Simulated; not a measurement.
## Magnetic state of KRuF6 from several starts

Aim: find out whether KRuF6 carries moments, and which collinear order costs least.

Main program and level: unnamed code; PBEsol; plane-wave spin-polarised DFT, collinear, default PAW files, self-consistent single point.

## (1) Starting point

It takes space group R-3m (No. 166, trigonal). Conventional cell: a = 7.486 Å, b = 7.486 Å, c = 7.302 Å, α = 90.00°, β = 90.00°, γ = 120.00°. K has 12 F at 2.81 to 2.96 Å nearest. Ru has 6 F at 1.87 Å nearest. Nearest to F lie 1 Ru at 1.87 Å and 2 K at 2.81 to 2.96 Å. Farther neighbours and most contacts between anions are not listed.

## (2) Run 1 (ferro +)

A self-consistent run from these starting moments shows which magnetic state they lead to.

All moments start parallel, the simplest order.

Contents of input.yaml:

```yaml
crystal:
  lattice:
    - [3.7431099244, 2.1610855224, 2.4339904309]
    - [-3.7431099244, 2.1610855224, 2.4339904309]
    - [0.0, -4.3221710449, 2.4339904309]
  atoms:
    - { symbol: K, position: [0.5, 0.5, 0.5] }
    - { symbol: Ru, position: [0.0, 0.0, 0.0], spin: 2.0 }
    - { symbol: F, position: [0.2682843, 0.2682843, 0.91907673] }
    - { symbol: F, position: [0.2682843, 0.91907673, 0.2682843] }
    - { symbol: F, position: [0.7317157, 0.08092327, 0.7317157] }
    - { symbol: F, position: [0.7317157, 0.7317157, 0.08092327] }
    - { symbol: F, position: [0.08092327, 0.7317157, 0.7317157] }
    - { symbol: F, position: [0.91907673, 0.2682843, 0.2682843] }
magnetization:
  spin_polarized: true
kpoints:
  mp_grid: { grid: [6, 6, 6] }
hamiltonian:
  xc: pbesol
scf:
  occupations: { method: fermi_dirac, width: 0.02 }
checkpoint:
  write: ground.run
  compress: false
  write_wavefunctions: false
  write_every: 100000
```

Launch:

```
$ dft run input.yaml --threads 4 --pin off --max-ram 8192MiB --backend cpu --events-out ev --progress --plain --runs-dir out
```

Numbers of over 12 decimals in the logs are rounded to 6 here.

The log of the run:

```text
Engine: dft, x86_64-unknown-linux-gnu
Pseudopotentials: kind: paw
Pseudopotential: K, paw, valence charge 9, recommended cutoff 420 eV (normal), K.paw
Pseudopotential: Ru, paw, valence charge 16, recommended cutoff 420 eV (normal), Ru.paw
Pseudopotential: F, paw, valence charge 7, recommended cutoff 420 eV (normal), F.paw
Functional definition: PBEsol
  exchange = pbesol_x
  correlation = pbesol_c
Crystal: 8 atoms, lattice volume = 118.134 Å³
Basis set: ecut = 420 eV, 2319 PW (Γ)
Bands: 43, of which v1, the nominal top of the filled ones, is band 34 counted from 1 (33 counted from 0)
Symmetry: 12 space group operations
Space group: R-3m (ITA 166), of the structure as read, at distance tolerance 4.9e-5 Å
Magnetic group: BNS 166.97 (UNI 1327), of the structure as read, at distance tolerance 4.9e-5 Å
k-points: 32 of 216
Non-local potential: K, projectors of the file, l = 0: 3, l = 1: 2, l = 2: 2
Non-local potential: Ru, projectors of the file, l = 0: 3, l = 1: 2, l = 2: 2, l = 3: 1
Non-local potential: F, projectors of the file, l = 0: 2, l = 1: 2, l = 2: 1
PAW form: soft (Blöchl's): semilocal exchange-correlation on the pseudo side does not see the compensation charge
PAW frozen core: K, regenerated for the run's functional, and the local potential with it (the file was generated under x = pbe(κ = 0.804, μ = 0.219515), c = pbe(β = 0.066725))
PAW frozen core: Ru, regenerated for the run's functional, and the local potential with it (the file was generated under x = pbe(κ = 0.804, μ = 0.219515), c = pbe(β = 0.066725))
PAW frozen core: F, regenerated for the run's functional, and the local potential with it (the file was generated under x = pbe(κ = 0.804, μ = 0.219515), c = pbe(β = 0.066725))
PAW one-centre angular grid: K, 110 points (default); XC on 64 Gauss nodes
PAW one-centre angular grid: Ru, 590 points (default); XC on 64 Gauss nodes
PAW one-centre angular grid: F, 110 points (default); XC on 64 Gauss nodes
Initial density: superposition of atomic densities (chi_scale 0.1, normalization cell, long waves kept (reshape's long-wave potential 0.01 eV rms))
Starting moments: Σ|m| = 2 μB on 1 of 8 sites
Initial wavefunctions: pseudopotential atomic-orbital guess
Functional: x = pbesol(κ = 0.804, μ = 0.123457), c = pbesol(β = 0.046)
SCF iter   1: F=—  HF=-12138.337894 eV  |F-HF|=—  |Δ(HF+E_count)|=         —  Δρ=5.36e-2 (↑5.23e-2 ↓5.36e-2)  dr2=8.41e0  dr2_m=6.89e-1  M=3.000 μB ∫|m|=3.029 μB  β_m=0.30  ethr=3.10e-3  ⟨swp⟩=7.0  Hψ=11367  notcnv=0
Mixer restart at iter 1: flushing history
preconditioner: auto → Resta (q_TF=auto, 2.482 Å⁻¹)  ε∞=4.5  [insulator: Δε(μ)=0.299 eV  Ē_g=13.711 eV  σ=0.020 eV  W_gap=1.00  n_scr=24 (ndim 8)  ℏωp=25.8 eV  f_vac=0.091  D(μ)=0.00/eV (n_scr^D=0)  ε∞_Penn≈4.5]
spin=Collinear: Resta preconditioning applied to the charge; magnetization (m = ρ↑ − ρ↓) channel mixes plain (no charge-response kernel on spin).
SCF iter   2: F=—  HF=-12136.355952 eV  |F-HF|=—  |Δ(HF+E_count)|=    1.98e0  Δρ=3.21e-2 (↑3.21e-2 ↓2.63e-2)  dr2=2.72e0  dr2_m=3.88e-1  M=3.000 μB ∫|m|=3.034 μB  β_m=0.43  ethr=3.10e-3  ⟨swp⟩=3.0  Hψ=5435  notcnv=0  defer=135
SCF iter   3: F=—  HF=-12135.768793 eV  |F-HF|=—  |Δ(HF+E_count)|=   5.87e-1  Δρ=1.46e-2 (↑1.46e-2 ↓1.18e-2)  dr2=8.77e-1  dr2_m=8.56e-2  M=3.000 μB ∫|m|=3.050 μB  β_m=0.66  ethr=3.10e-3  ⟨swp⟩=3.6  Hψ=5778  notcnv=0  defer=162
SCF iter   4: F=—  HF=-12135.455525 eV  |F-HF|=—  |Δ(HF+E_count)|=   3.13e-1  Δρ=3.21e-3 (↑3.21e-3 ↓3.16e-3)  dr2=7.05e-2  dr2_m=5.87e-4  M=3.000 μB ∫|m|=3.072 μB  β_m=0.83  ethr=1.31e-3  ⟨swp⟩=4.4  Hψ=5780  notcnv=0  defer=232
SCF iter   5: F=—  HF=-12135.446953 eV  |F-HF|=—  |Δ(HF+E_count)|=         —  Δρ=1.41e-3 (↑9.68e-4 ↓1.41e-3)  dr2=7.82e-3  dr2_m=2.97e-4  M=3.000 μB ∫|m|=3.073 μB  β_m=0.83  ethr=1.05e-4  ⟨swp⟩=2.9  Hψ=5299  notcnv=0  defer=274
Mixer restart at iter 5: flushing history
SCF iter   6: F=—  HF=-12135.447751 eV  |F-HF|=—  |Δ(HF+E_count)|=   7.98e-4  Δρ=8.11e-4 (↑8.11e-4 ↓7.41e-4)  dr2=2.38e-3  dr2_m=1.42e-5  M=3.000 μB ∫|m|=3.072 μB  β_m=0.83  ethr=1.17e-5  ⟨swp⟩=2.2  Hψ=4564  notcnv=0  defer=273
SCF iter   7: F=—  HF=-12135.447931 eV  |F-HF|=—  |Δ(HF+E_count)|=   1.79e-4  Δρ=3.41e-4 (↑3.28e-4 ↓3.41e-4)  dr2=6.93e-4  dr2_m=1.27e-6  M=3.000 μB ∫|m|=3.072 μB  β_m=0.88  ethr=3.56e-6  ⟨swp⟩=2.0  Hψ=4802  notcnv=0  defer=273
SCF iter   8: F=—  HF=-12135.448003 eV  |F-HF|=—  |Δ(HF+E_count)|=   7.22e-5  Δρ=9.71e-5 (↑7.99e-5 ↓9.71e-5)  dr2=4.19e-5  dr2_m=1.40e-6  M=3.000 μB ∫|m|=3.072 μB  β_m=0.94  ethr=1.03e-6  ⟨swp⟩=2.0  Hψ=4367  notcnv=0  defer=273
SCF iter   9: F=—  HF=-12135.448006 eV  |F-HF|=—  |Δ(HF+E_count)|=   3.75e-6  Δρ=2.03e-5 (↑1.67e-5 ↓2.03e-5)  dr2=1.10e-6  dr2_m=3.83e-8  M=3.000 μB ∫|m|=3.072 μB  β_m=0.93  ethr=6.25e-8  ⟨swp⟩=2.1  Hψ=4785  notcnv=0  defer=273
SCF iter  10: F=—  HF=-12135.448007 eV  |F-HF|=—  |Δ(HF+E_count)|=   7.75e-7  Δρ=1.15e-5 (↑4.24e-6 ↓1.15e-5)  dr2=3.38e-7  dr2_m=2.48e-8  M=3.000 μB ∫|m|=3.072 μB  β_m=0.96  ethr=1.64e-9  ⟨swp⟩=2.0  Hψ=3989  notcnv=0  defer=273
SCF iter  11: F=—  HF=-12135.448007 eV  |F-HF|=—  |Δ(HF+E_count)|=   1.37e-7  Δρ=1.97e-6 (↑1.40e-6 ↓1.97e-6)  dr2=1.59e-8  dr2_m=2.97e-10  M=3.000 μB ∫|m|=3.072 μB  β_m=0.95  ethr=5.05e-10  ⟨swp⟩=2.5  Hψ=4617  notcnv=0  defer=273
SCF iter  12: F=-12135.448007 eV  HF=-12135.448007 eV  |F-HF|=4.68e-9  |Δ(HF+E_count)|=   8.43e-9  Δρ=1.39e-6 (↑6.40e-7 ↓1.39e-6)  dr2=6.89e-9  dr2_m=2.58e-10  M=3.000 μB ∫|m|=3.072 μB  ethr=2.37e-11  ⟨swp⟩=1.0  Hψ=7416  notcnv=0
SCF 1 converged in 12 iterations: F = -12135.448007 eV  dr2 = 6.89e-9
  greatest PAW one-centre occupation: 1.000 electrons in one spin orbital (limit 2), on the Ru atom at site 1 (counted from 0), in its partial waves of l = 0
SCF converged after 12 iterations
Magnetization: 3.0000 μB (35.0000 up, 32.0000 down)
Absolute magnetization: 3.0775 μB (∫|ρ↑−ρ↓|, with the PAW one-centre terms)
Spin contamination: 0.0059 ħ² per cell (⟨S²⟩ above its minimum at these occupations)
Per-site moments (μB) at R_I (Å): [(0.0016816, 1.161149), (1.526275, 0.772604), (0.132660, 0.772604), (0.132660, 0.772604), (0.132660, 0.772604), (0.132660, 0.772604), (0.132660, 0.772604), (0.132660, 0.772604)]
Free energy (F): -12135.448007 eV
Harris-Foulkes:  -12135.448007 eV  (|F-HF|=4.68e-9)
Internal energy: -12135.448007 eV  (E = F + TS)
E sigma→0 (E₀):  -12135.448007 eV
Fermi energy:    3.285034 eV
--- Per-component energies (eV) ---
  E_band       = -742.436118
  E_kinetic    = 1988.074804
  E_local      = -7153.439839  (includes V_loc(G=0)·N_el)
  E_nonlocal   = 799.377305
  E_hartree    = 2633.304080
  E_xc         = -788.115319
  E_vxc        = -1001.819216  (∫ρ·V_xc dr)
  E_paw        = -5319.611622  (= ΣΔE_a)
  E_vpaw       = -641.250908  (= ΣTr[D̂ρ^β])
  E_aug_tail   = 0.011648  (compensation charges beyond the density's cutoff)
  E_ewald      = -4295.664902
  E_core_change = 0.615837  (= ΣΔE_core)
  E_smearing   = -0.000000  (= −TS)
  E_closure    = 0.000000  (closes the sum)
  Σ components = -12135.448007   (vs F -12135.448007, Δ=0.00e0)
```

Wall time 4.9 s (4 threads of AMD EPYC 9R14 (Zen 4), shared host); peak memory 0.59 GiB.

Site moment by atom:

| atom | site moment (μB) |
| --- | --- |
| K1 | 0.00 |
| Ru2 | 1.53 |
| F3 | 0.13 |
| F4 | 0.13 |
| F5 | 0.13 |
| F6 | 0.13 |
| F7 | 0.13 |
| F8 | 0.13 |

The run ends ferromagnetic, with moments up to 1.53 μB.

## (3) Start 2: antiferro q=(1/2,1/2,1/2) +−

Wavevectors q are in fractions of the reciprocal vectors of the first cell as typed.

Now an order with opposed moments, at the same cutoff and smearing.

This order needs a doubled cell of 16 atoms.

Contents of input.yaml:

```yaml
crystal:
  lattice:
    - [7.4862198488, 4.3221710448, 4.8679808618]
    - [0.0, 4.3221710448, 4.8679808618]
    - [3.7431099244, -2.1610855225, 4.8679808618]
  atoms:
    - { symbol: K, position: [0.75, 0.5, 0.5] }
    - { symbol: K, position: [0.25, 0.5, 0.5] }
    - { symbol: Ru, position: [0.0, 0.0, 0.0], spin: 2.0 }
    - { symbol: Ru, position: [0.5, 0.0, 0.0], spin: -2.0 }
    - { symbol: F, position: [0.540461635, 0.2682843, 0.91907673] }
    - { symbol: F, position: [0.040461635, 0.2682843, 0.91907673] }
    - { symbol: F, position: [0.540461635, 0.91907673, 0.2682843] }
    - { symbol: F, position: [0.040461635, 0.91907673, 0.2682843] }
    - { symbol: F, position: [0.959538365, 0.08092327, 0.7317157] }
    - { symbol: F, position: [0.459538365, 0.08092327, 0.7317157] }
    - { symbol: F, position: [0.959538365, 0.7317157, 0.08092327] }
    - { symbol: F, position: [0.459538365, 0.7317157, 0.08092327] }
    - { symbol: F, position: [0.308745935, 0.7317157, 0.7317157] }
    - { symbol: F, position: [0.808745935, 0.7317157, 0.7317157] }
    - { symbol: F, position: [0.191254065, 0.2682843, 0.2682843] }
    - { symbol: F, position: [0.691254065, 0.2682843, 0.2682843] }
magnetization:
  spin_polarized: true
kpoints:
  mp_grid: { grid: [3, 6, 6] }
hamiltonian:
  xc: pbesol
scf:
  occupations: { method: fermi_dirac, width: 0.02 }
checkpoint:
  write: ground.run
  compress: false
  write_wavefunctions: false
  write_every: 100000
output:
  write_density: true
  write_potential: true
  elf: true
  volumetric_format: npy
```

The log of the run:

```text
[...]
Crystal: 16 atoms, lattice volume = 236.268 Å³
Basis set: ecut = 420 eV, 4619 PW (Γ)
Bands: 85, of which v1, the nominal top of the filled ones, is band 67 counted from 1 (66 counted from 0)
Symmetry: 12 space group operations
[...]
k-points: 16 of 108
[...]
Starting moments: Σ|m| = 4 μB on 2 of 16 sites
Starting magnetic order: antiferromagnet; a translation exchanges its spin sublattices: spin-degenerate at every k-point
[...]
SCF iter   1: F=—  HF=-24276.745546 eV  |F-HF|=—  |Δ(HF+E_count)|=         —  Δρ=5.24e-2 (↑5.24e-2 ↓5.24e-2)  dr2=1.70e1  dr2_m=1.20e0  M=0.000 μB ∫|m|=5.714 μB  β_m=0.30  ethr=3.10e-3  ⟨swp⟩=7.1  Hψ=5516  notcnv=0  defer=10
[...]
SCF iter  12: F=-24270.910826 eV  HF=-24270.910826 eV  |F-HF|=3.81e-9  |Δ(HF+E_count)|=   1.74e-8  Δρ=8.01e-7 (↑8.01e-7 ↓8.01e-7)  dr2=7.56e-9  dr2_m=2.69e-10  M=0.000 μB ∫|m|=6.067 μB  ethr=1.83e-11  ⟨swp⟩=10.4  Hψ=6621  notcnv=0
SCF 1 converged in 12 iterations: F = -24270.910826 eV  dr2 = 7.56e-9
[...]
SCF converged after 12 iterations
Magnetization: 0.0000 μB (67.0000 up, 67.0000 down)
Absolute magnetization: 6.0777 μB (∫|ρ↑−ρ↓|, with the PAW one-centre terms)
[...]
Per-site moments (μB) at R_I (Å): [(1.789081500012318e-17, 1.161149), (-4.053082830149008e-18, 1.161149), (1.518961, 0.772604), (-1.518961, 0.772604), (-0.128959, 0.772604), (0.128959, 0.772604), (-0.128959, 0.772604), (0.128959, 0.772604), (0.128959, 0.772604), (-0.128959, 0.772604), (0.128959, 0.772604), (-0.128959, 0.772604), (0.128959, 0.772604), (-0.128959, 0.772604), (-0.128959, 0.772604), (0.128959, 0.772604)]
Free energy (F): -24270.910826 eV
[...]
Internal energy: -24270.910826 eV  (E = F + TS)
E sigma→0 (E₀):  -24270.910826 eV
Fermi energy:    3.264049 eV
[...]
--- Band table (eV; the first three rows and the last of 32) ---
  k-point 0 ↑: bands = [... 63 lower, 1.0860, 2.4948, 2.5538, 2.5538, 3.9534, 4.0019, 4.0019, 6.2143, ... 14 higher]
  k-point 1 ↑: bands = [... 63 lower, 1.0438, 2.4996, 2.5536, 2.5609, 3.9557, 3.9912, 4.0093, 6.2303, ... 14 higher]
  k-point 2 ↑: bands = [... 63 lower, 0.9262, 2.5005, 2.5277, 2.5716, 3.9574, 3.9716, 4.0221, 6.2605, ... 14 higher]
  k-point 15 ↓: bands = [... 63 lower, 0.8814, 2.5089, 2.5573, 2.5756, 3.9576, 4.0001, 4.0033, 6.2898, ... 14 higher]
```

Run time: 7.8 s. Hardware: 4 threads; peak memory 1.1 GiB; 27 s of CPU time.

Site moment by atom:

| atom | site moment (μB) |
| --- | --- |
| K1 | 0.00 |
| K2 | 0.00 |
| Ru3 | 1.52 |
| Ru4 | -1.52 |
| F5 | -0.13 |
| F6 | 0.13 |
| F7 | -0.13 |
| F8 | 0.13 |
| F9 | 0.13 |
| F10 | -0.13 |
| F11 | 0.13 |
| F12 | -0.13 |
| F13 | 0.13 |
| F14 | -0.13 |
| F15 | -0.13 |
| F16 | 0.13 |

The run ends antiferromagnetic, with moments up to 1.52 μB, 0.926 meV an atom below the first run in free energy.

(Continued in part 2 of 2.)

[Logs and program files are shortened in this print: banners, set-up blocks, solver, clock and traceback lines can be left out without a mark of their own.]

[Logs are printed without paths, hosts, clocks, repeated set-up lines and the standing remarks that a program may print on its own settings, such as how far it seeks lower states.]

[Hosts, paths, dates, database ids (printed as entryN), source tags and the programs' standing remarks are cut or masked in the printed files.]

[Where a cell is said to come from a database of computed structures, the database is the Materials Project.]
